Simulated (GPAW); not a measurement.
## Ca3BiN (Pm-3m): changed settings of a GW run in GPAW

What do changed inputs do to GW on Ca3BiN (Pm-3m)?

Method: LDA and many-body steps on it, plane waves, in GPAW 26.7.0.

Report form: the programs' logs are mostly left out.

**1. The starting structure**

Symmetry: Pm-3m, No. 221, cubic system. The conventional cell has a = 4.888 Å, b = 4.888 Å, c = 4.888 Å, α = 90.00°, β = 90.00°, γ = 90.00°. Nearest to Ca lie 2 N at 2.44 Å. Bi has 12 Ca at 3.46 Å nearest. Nearest to N lie 6 Ca at 2.44 Å. Farther neighbours and most contacts between anions are not listed.

Structure file:

```cif
data_structure
_symmetry_space_group_name_H-M 'P 1'
_symmetry_Int_Tables_number 1
_cell_length_a 4.8884
_cell_length_b 4.8884
_cell_length_c 4.8884
_cell_angle_alpha 90.000
_cell_angle_beta 90.000
_cell_angle_gamma 90.000
_cell_volume 116.82
loop_
_atom_site_label
_atom_site_type_symbol
_atom_site_fract_x
_atom_site_fract_y
_atom_site_fract_z
_atom_site_occupancy
Ca1 Ca 0.00000 0.50000 0.50000 1
Ca2 Ca 0.50000 0.00000 0.50000 1
Ca3 Ca 0.50000 0.50000 0.00000 1
Bi4 Bi 0.00000 0.00000 0.00000 1
N5 N 0.50000 0.50000 0.50000 1
```

The cell and positions come from the Crystallography Open Database and are kept as given unless a step says otherwise. Spin-orbit coupling is left out unless a step names it.

**2. Base**

This step: GPAW 26.7.0; G0W0 on LDA, plane waves, PAW.

Now the one-shot GW correction: screening in the RPA, then the self-energy of the levels asked for.

Input file run.py:

```python
import json
import numpy as np
from gpaw.mpi import world
from gpaw.response.g0w0 import G0W0

gw = G0W0('full.gpw',
    filename='gw',
    kpts=[0],
    bands=(23, 27),
    ecut=39,
    nbands=64,
    integrate_gamma='WS',
    ppa=True)
gw.calculate()
res = {mode: {k: v for k, v in r.items() if k != 'sigma_eskwn'}
       for mode, r in gw.all_results.items()}

if world.rank == 0:
    with open('result.json', 'w') as f:
        json.dump(res, f, default=lambda x: x.tolist())
```

Command:

```console
$ mpirun -n 4 gpaw python run.py
```

It took 11 s on 4 MPI ranks of Intel Xeon Platinum 8175M at 2.50GHz (Skylake/Cascade Lake), shared host; peak memory 1.4 GiB.

This step gave:

| Property | Result |
| --- | --- |
| G0W0 gap on the points computed | 0.8930 eV |
| least direct G0W0 gap on the computed points | 0.8930 eV |
| Z at the valence top | 0.7857 |
| Z at the conduction bottom | 0.8025 |
| starting gap on the mesh | 0.3666 eV |
| k of the valence top | 0, 0, 0 |
| k of the conduction bottom | 0, 0, 0 |

The gap on the mesh goes from 0.37 eV to 0.89 eV, a correction of +0.53 eV.

**3. Fit frequency of the plasmon pole**

run.py, as its differences from that of step 2:

```diff
@@ -9,6 +9,7 @@
     bands=(23, 27),
-    ecut=39,
-    nbands=64,
+    ecut=52,
+    nbands=99,
     integrate_gamma='WS',
-    ppa=True)
+    ppa=True,
+    E0=10.0)
 gw.calculate()
```

Command:

```console
$ mpirun -n 4 gpaw python run.py
```

Wall time 14 s (4 MPI ranks); peak memory 1.5 GiB; 57 s of CPU time.

Numbers from this step:

| Item | Value |
| --- | --- |
| G0W0 gap on the points computed | 0.9938 eV |
| least direct G0W0 gap on the computed points | 0.9938 eV |
| Z at the valence top | 0.7516 |
| Z at the conduction bottom | 0.7685 |
| starting gap on the mesh | 0.3666 eV |
| k of the valence top | 0, 0, 0 |
| k of the conduction bottom | 0, 0, 0 |

Against G0W0 in GPAW (2×2×2 mesh, 64 bands, screening to 39 eV, Godby-Needs plasmon pole), the gap moves by +0.101 eV.

**4. Correction for sheets without truncation**

run.py, as its differences from that of step 3:

```diff
@@ -11,5 +11,5 @@
     nbands=99,
-    integrate_gamma='WS',
+    integrate_gamma='sphere',
     ppa=True,
-    E0=10.0)
+    q0_correction=True)
 gw.calculate()
```

Command:

```console
$ mpirun -n 4 gpaw python run.py
```

Elapsed: 14 s, on 4 MPI ranks; peak memory 0.62 GiB.

The run stopped with an error after 14 s.

The fault put into this input: correction for sheets without truncation.

**5. Side by side**

Times are wall times on 4 MPI ranks of Intel Xeon Platinum 8175M at 2.50GHz (Skylake/Cascade Lake), shared host, good to a factor of about two.

```csv
run,mesh,bands,screening cutoff (eV),DFT gap (eV),gap on the mesh (eV),direct (eV),time
base,2×2×2,64,39,0.367,0.893,0.893,11 s
fit frequency of the plasmon pole,2×2×2,99,52,0.367,0.994,0.994,14 s
```

**6. Summary of results**

```json
{
  "base": "0.893 eV",
  "fit frequency of the plasmon pole": "0.994 eV",
  "known limits": "not at the basis limit; model gap, bands may invert with spin-orbit coupling; no spin-orbit coupling; coarse k mesh"
}
```

In words: Fit frequency of the plasmon pole: +0.101 eV against base (keys changed: ecut_chi, nbands and E0; the shift is their joint effect). Bands and cutoff are finite, so the gap is not at the basis limit. The miss can reach some tenths of an eV and take either sign; the mesh is an error of its own. These stock PAW sets were not made for GW. In the G0W0 runs levels were corrected at 1 k point alone, so a gap called «on the mesh» is the least over those, and an edge elsewhere would be missed. The 2×2×2 mesh is coarse for this cell, which bears on the long-range parts of exchange and screening. Where an edge is built on 6p states of lead, bismuth or thallium, scalar-relativistic gaps usually stand too wide, by a few tenths to over one eV. With atoms this heavy and so narrow a gap, spin-orbit coupling can invert the bands. These scalar-relativistic gaps are then model values, not to be set against experiment, and a spin-orbit change taken from DFT can't simply be added.

[Paths, hosts, dates, memory and timing lines, banners, echoed tables and standing remarks are left out of the program output.]

[Logs are printed without paths, hosts, clocks, repeated set-up lines and the standing remarks that a program may print on its own settings, such as how far it seeks lower states.]

[Runs of the session that timed out or met a known fault of the program may be left out.]

[Hosts, paths, dates, database ids (printed as entryN), source tags and the programs' standing remarks are cut or masked in the printed files.]
